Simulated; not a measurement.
# Charge state +1 of Sc_Zr in ZrO2 (P2_1/c), part 2 of 2

How does the lattice of ZrO2 (P2_1/c) respond to Sc_Zr at charge +1, and which states lie at the filling edge? The model is a cell of 96 host atoms with 1 Zr taken out and 1 Sc put in.

Plane-wave PAW DFT, r2SCAN; relaxation and single points of a defect supercell at fixed charge in a uniform background.

So far: The starting structure; Geometry, r2SCAN.

## (3) Single point on the relaxed structure

Level of this step: plane-wave PAW DFT, r2SCAN; single point of a charged defect supercell on the structure relaxed with r2SCAN; PAW set soft_1.

Defect states can disperse in a cell of this size, so the energy is taken again at a 2×2×2 shifted mesh, on the relaxed structure. This run also reports how far each state near the gap is spread.

The sampling is now a 2×2×2 shifted mesh.

File qp1.point/input.yaml:

```yaml
crystal:
  checkpoint: "../qp1.relax.run"
  host: checkpoint
total_charge: 1
basis:
  ecutwfc: 500
  xc_grid: 2
hamiltonian:
  xc: r2scan
  pseudopotentials: { kind: paw, paw: { folder: soft_1 } }
kpoints:
  mp_grid: { grid: [2, 2, 2], shift: [0.5, 0.5, 0.5] }
scf:
  occupations: { method: fermi_dirac, width: 0.01 }
  max_iter: 60
output:
  forces: true
  eigenvalues: true
  charged_corrections:
    epsilon: [[5.41, 0.0, 0.17], [0.0, 5.46, 0.0], [0.17, 0.0, 5.06]]
    static_epsilon: [[24.57, 0.0, 1.56], [0.0, 22.75, 0.0], [1.56, 0.0, 17.9]]
    defect_position: [0.638072, 0.521056, 0.60488]
  eigenstates: { localisation: true }
  populations: true
  band_densities: [{ bands: [v1, v1] }, { bands: [c1, c1] }]
  write_density: true
  write_potential: true
  volumetric_format: npy
  elf: true
checkpoint:
  read: "../qp1.relax.run"
  write: "../qp1.point.run"
  compress: false
  write_wavefunctions: false
  write_every: 100000
```

Started as:

```bash
dft run input.yaml --threads 8 --pin off --max-ram 15073MiB --backend cpu --events-out ev --progress --plain --runs-dir out
```

Numbers of over 12 decimals in the logs are rounded to 6 here.

The program printed:

```text
[...]
crystal.checkpoint: the structure is that of <dir>, a `relax` run, at its step 7: its result, under r2scan at a charge of 1 e; 96 atoms read, 0 with a starting moment; crystal.structure_sha256 for this input is
[...]
Crystal: 96 atoms, lattice volume = 1132.759 Å³
Basis set: ecut = 500 eV, 28759 PW (Γ), exchange–correlation on 160×160×160 points (8 copies of the dense FFT grid, shifted against one another)
Bands: 479, of which v1, the nominal top of the filled ones, is band 383 counted from 1 (382 counted from 0)
Symmetry: 1 space group operations
[...]
k-points: 4 of 8 (time reversal used)
[...]
Stability of the state it starts from, as read at its close in the unpolarized treatment: not read negative (Ritz values of 1 − χ₀K, real part plus size of imaginary part, from 1.0 to 1.1, by its mixing steps under no symmetry)
[...]
SCF iter  14: F=-168776.758415 eV  HF=-168776.758415 eV  |F-HF|=8.73e-8  |Δ(HF+E_count)|=   8.03e-9  Δρ=2.36e-6  dr2=9.77e-8  dr2_τ=2.24e-9  ethr=1.31e-11  ⟨swp⟩=9.0  Hψ=10169  notcnv=0
SCF 1 converged in 14 iterations: F = -168776.758415 eV  dr2 = 9.77e-8
[...]
SCF converged after 14 iterations
Free energy (F): -168776.758415 eV
[...]
Internal energy: -168776.737839 eV  (E = F + TS)
E sigma→0 (E₀):  -168776.748127 eV
Entropy (-TS):   -0.020576 eV (-0.214 meV/atom)
Fermi energy:    9.798248 eV
[...]
--- Forces (eV/Å), atoms counted from 1 ---
  atom   1  Zr     0.00059454    -0.00096668     0.00398144
  atom   2  Zr    -0.01524552     0.02361739     0.01399265
  [... 21 atoms left out ...]
  atom  24  O     -0.02805139    -0.01193793    -0.01708422
  [... 33 atoms left out ...]
  atom  58  O     -0.00744591     0.00618002    -0.00786190
  [... 9 atoms left out ...]
  atom  68  O      0.02149068    -0.01117386     0.02004601
  [... 8 atoms left out ...]
  atom  77  O      0.01940996     0.00518621     0.02397422
  [... 9 atoms left out ...]
  atom  87  Zr     0.02652107    -0.02183619    -0.02370572
  atom  88  Sc     0.00612054     0.01239867    -0.00210641
  [... 1 atom left out ...]
  atom  90  O      0.01555786    -0.00625588     0.01210089
  atom  91  O      0.00352425    -0.01610786     0.01078852
  [... 1 atom left out ...]
  atom  93  O     -0.01567920     0.00221244    -0.01767931
  [... 3 atoms left out ...]
  max |Σ_I F_I| component: 3.32e-3 eV/Å
[...]
F Makov-Payne    = n/a  (the rows are of the electrons' constant alone; dft place-levels tells what screens the charge)
[...]
--- Band table (eV) ---
[...]
[... further k-points left out ...]
--- Löwdin populations: 96 sites ---
  site symbol       q [e]
     0     Zr     10.4360
     1     Zr     10.4351
  [... 21 atoms left out ...]
    23      O      6.6617
  [... 33 atoms left out ...]
    57      O      6.7349
  [... 9 atoms left out ...]
    67      O      6.7425
  [... 8 atoms left out ...]
    76      O      6.6635
  [... 9 atoms left out ...]
    86     Zr     10.4362
    87     Sc      9.7500
  [... 1 atom left out ...]
    89      O      6.6656
    90      O      6.7442
  [... 1 atom left out ...]
    92      O      6.7404
  [... 3 atoms left out ...]
  spilling = 0.004071 (of n_electrons = 766.000000)
--- Band densities, each state counted as filled ---
  window                                       electrons  max residual (eV)  cut levels
  bands: [v1, v1]                               2.000000             4.8e-9           0
  bands: [c1, c1]                               2.000000             7.9e-9           0
```

The job ended after 3.1 min (8 threads of Arm Neoverse V2, shared host; peak memory 11 GiB).

In the SCF lines HF is the Harris–Foulkes energy and dr2 the Hartree energy of the density residual, in eV; the loop may stop once dr2 is under the threshold and the program's other checks hold. Hψ counts applications of the Hamiltonian.

Under r2SCAN at a 2×2×2 shifted mesh the largest force component on this structure is 0.03 eV/Å.

States next to the filling edge at the first k-point, on the run's own zero (eigenstates.tsv). The participation number counts the atoms that a state is spread over, of 96; bands count from 0.

```tsv
spin	band	energy (eV)	occupation	participation	largest share on	share
both	378	9.461	2.00	48.1	O90	0.05
both	379	9.497	2.00	46.1	O90	0.05
both	380	9.574	2.00	58.2	O24	0.04
both	381	9.599	2.00	44.0	O90	0.05
both	382	9.777	1.79	33.0	O96	0.05
both	383	9.810	0.47	33.6	O90	0.06
both	384	14.239	0.00	61.0	Zr4	0.03
both	385	14.327	0.00	64.1	Zr73	0.03
both	386	14.416	0.00	62.5	Zr4	0.03
both	387	14.538	0.00	53.5	Zr40	0.04
both	388	14.557	0.00	47.9	Zr28	0.04
```

Löwdin populations of the atoms near the centre, and their excess over far atoms of the same element, which can also hold differences between inequivalent host sites (the log counts sites from 0):

```tsv
atom	distance from the centre (Å)	electrons	excess
Sc88	0.03	9.750	-
O90	2.05	6.666	-0.051
O24	2.08	6.662	-0.055
O68	2.18	6.743	0.026
O77	2.18	6.664	-0.054
O91	2.20	6.744	0.027
O93	2.29	6.740	0.023
O58	2.29	6.735	0.018
```

Valence density in the ab plane at fractional z = 0.605, through the centre, with atoms of Zr and O and Sc within 0.45 Å of it. It is the smooth field of the valence electrons, not physical close to the nuclei.

Ten even steps from '0' (0.0 e/Å³) to '9' (7.8 e/Å³), each cell a mean:
```
10134200000001111243100000012
31000000000025520000000000146
20000000000024410000000000135
00000000001111100000000011011
00000000123310000000000133200
00000000134410000000000244200
00000000022200000000000122100
11000000000000010000000000000
11000000000000010000000000000
00011100000000000011000000000
00245410000000000376200000000
00354410000000001598300000000
10134200000001100254100000012
31000000000025510000000000146
20000000000024410000000000135
00000000001111100000000011111
00000000134310000000000233200
00000000134410000000000244200
00000000022200000000000122100
11000000000000010000000000000
11000000000000010000000000000
00012100000000000111000000000
00244310000000001344200000000
00354410000000001455300000000
```
Columns run along a (10.3 Å), rows up along b (10.5 Å). Atoms in or near the plane, at fractional coordinates: Zr at (0.36, 0.27), Zr at (0.14, 0.02), O at (0.47, 0.41), Zr at (0.36, 0.77), Zr at (0.14, 0.52), O at (0.47, 0.91), Zr at (0.86, 0.27), Zr at (0.64, 0.02), O at (0.97, 0.42), Zr at (0.86, 0.77), Sc at (0.64, 0.52), O at (0.97, 0.91).

Electrostatic potential energy in the ab plane at fractional z = 0.605, through the centre, with atoms of Zr and O and Sc within 0.45 Å of it. With pseudopotentials it is smooth inside the atoms' cores, unlike the true potential.

Ten even steps from '_' (-46 eV) to '@' (17 eV), each cell a mean:
```
####==..__::++%%@@@@@@@@@@##**%%**::__..--##%%@@@@@@@@%%**
==%%##**++##%%@@@@@@@@@@**----**%%##****##%%@@@@@@@@%%==--
++@@@@@@%%@@@@@@@@%%%%%%**====##@@@@@@@@@@@@@@%%%%%%%%++--
@@@@@@@@@@@@@@@@%%**++**####%%@@@@@@@@@@@@@@%%##++++####%%
@@@@@@@@@@@@@@%%++::__..==%%@@@@@@@@@@@@@@%%##--....--##%%
@@@@@@@@@@@@@@##==..____--##@@@@@@@@@@@@@@%%**::____::**%%
@@@@@@@@@@@@@@%%**--::--++%%@@@@@@@@@@@@@@%%##==::::==##@@
%%%%@@@@@@@@@@@@%%##**##%%@@%%%%@@@@@@@@@@@@%%##****##%%@@
%%%%%%%%%%%%@@@@@@@@@@@@@@@@@@%%@@@@%%%%@@@@@@@@@@@@@@@@@@
@@%%**==--++##%%@@@@@@@@@@@@@@@@%%**++++##%%@@@@@@@@@@@@@@
@@##::______==%%@@@@@@@@@@@@@@%%**--__..==##@@@@@@@@@@@@@@
%%**..______--##@@@@@@@@@@@@@@%%++..____--##%%@@@@@@@@@@@@
####==..__::++%%@@@@@@@@@@####%%##==::::++%%@@@@@@@@@@##**
==%%##**++**%%@@@@@@@@@@**----**%%######%%@@@@@@@@@@%%==--
++@@@@@@@@@@@@@@@@%%%%%%**--==##@@@@@@@@@@@@@@%%%%%%%%++--
@@@@@@@@@@@@@@%%##++==++####%%@@@@@@@@@@@@@@%%**++++**##%%
@@@@@@@@@@@@@@%%++..__..==%%@@@@@@@@@@@@@@%%##--__..--**%%
@@@@@@@@@@@@@@##==..____--##@@@@@@@@@@@@@@%%**::____::**%%
@@@@@@@@@@@@@@%%**--::--**%%@@@@@@@@@@@@@@%%##==::::==##@@
%%%%@@@@@@@@@@@@%%######%%@@%%%%@@@@@@@@@@@@%%%%####%%@@@@
%%%%%%%%%%%%@@@@@@@@@@@@@@@@@@%%%%%%%%%%%%@@@@@@@@@@@@@@@@
@@%%**==--++##%%@@@@@@@@@@@@@@@@##++----**%%@@@@@@@@@@@@@@
@@**::____..==%%@@@@@@@@@@@@@@%%++..____::**%%@@@@@@@@@@@@
%%**..______--##@@@@@@@@@@@@@@%%==______..++%%@@@@@@@@@@@@
```
Columns run along a (10.3 Å; values clipped at the 3rd and 97th percentile), rows up along b (10.5 Å). Atoms in or near the plane, at fractional coordinates: Zr at (0.36, 0.27), Zr at (0.14, 0.02), O at (0.47, 0.41), Zr at (0.36, 0.77), Zr at (0.14, 0.52), O at (0.47, 0.91), Zr at (0.86, 0.27), Zr at (0.64, 0.02), O at (0.97, 0.42), Zr at (0.86, 0.77), Sc at (0.64, 0.52), O at (0.97, 0.91).

ELF in the ab plane at fractional z = 0.605, through the centre, with atoms of Zr and O and Sc within 0.45 Å of it. It is the smooth field of the valence electrons, not physical close to the nuclei.

Ten even steps from '0' (0.02) to '9' (0.81), each cell a mean:
```
84699950001699964899720003899
97234200002798895243100005998
98300011101599996100011002799
85100011135447873000011244368
10000000599852210000002899722
22100001698971122100004989940
88630000378842687410002689624
99840012222215999620012232128
98520013542016898400024431037
53367522442002552355213431013
02787961120000003767721210000
33863881000135414724830000255
84699950001689963677510003799
97234210002798995122000005998
98300011101599996100011002799
85100011145447873000011355368
20000001599852210000002899732
22100001698971122100003999940
77630000378842687510001588624
99840012222115999620022222138
98521013542016897310024531037
53367522442002443477313441013
02787961120000005878831210000
23863881000135416835950000245
```
Columns run along a (10.3 Å), rows up along b (10.5 Å). Atoms in or near the plane, at fractional coordinates: Zr at (0.36, 0.27), Zr at (0.14, 0.02), O at (0.47, 0.41), Zr at (0.36, 0.77), Zr at (0.14, 0.52), O at (0.47, 0.91), Zr at (0.86, 0.27), Zr at (0.64, 0.02), O at (0.97, 0.42), Zr at (0.86, 0.77), Sc at (0.64, 0.52), O at (0.97, 0.91).

From the caveats of place-levels on the r2SCAN run of this state at a 2×2×2 shifted mesh, each cut to its opening words:

- charge +1: it parts from the run at its places by a charge that spreads by about 5 Å along one vector (1.8 Å or more is wide), by its potential at epsilon [[5.41, 0, [...]

## (4) Results

```
charge                                                                 : +1
total moment                                                           : none, the run has no spin polarisation
energy over the lowest state of this charge, uncorrected               : 0.10 eV
energy gained in the first finished relaxation of this state as set up : 2.12 eV, from the randomly displaced start
largest displacement from the ideal sites                              : 0.05 Å
neighbours of Sc88                                                     : O 2.07, O 2.08, O 2.17, O 2.18, O 2.20, O 2.26, O 2.31 Å
move of Sc88 off its site                                              : 0.03 Å
states at the filling edge                                             : filled in part
```

**Reading.** At charge +1 the cell relaxes by 2.12 eV from its start (a figure that depends in part on that start) in its first finished relaxation; after the last one (r2SCAN) atoms stand up to 0.05 Å from the ideal sites. place-levels (r2SCAN) holds charge +1 at 2 μB (lowest) and 0 μB (0.10 eV over the lowest), and puts (+1/0) at -0.04 eV (with band filling) above the valence top, with a gap of 4.16 eV. Another run of this charge, with another spin or start, lies 0.10 eV lower under r2SCAN at a 2×2×2 shifted mesh, a margin that sampling or further relaxation can turn. The energy fell by 2.121 eV from the randomly displaced start; against the sites as typed, Zr86 ends farthest off, by 0.05 Å, once the mean shift is taken out. Under r2SCAN at a 2×2×2 shifted mesh, some levels at the filling edge are filled in part, under a smearing of 0.01 eV. What this leaves open: r2SCAN makes the gap too small and tends to spread out bound carriers.

[Logs are printed without paths, hosts, clocks, repeated set-up lines and the standing remarks that a program may print on its own settings, such as how far it seeks lower states.]

[Hosts, paths, dates, database ids (printed as entryN), source tags and the programs' standing remarks are cut or masked in the printed files.]

[A defect's name tells the site on which it was built; relaxed atoms can leave that site.]

[For some hosts the program warned that the k-mesh of the response run may be too coarse for force constants and the static dielectric constant; such warnings are not shown here.]
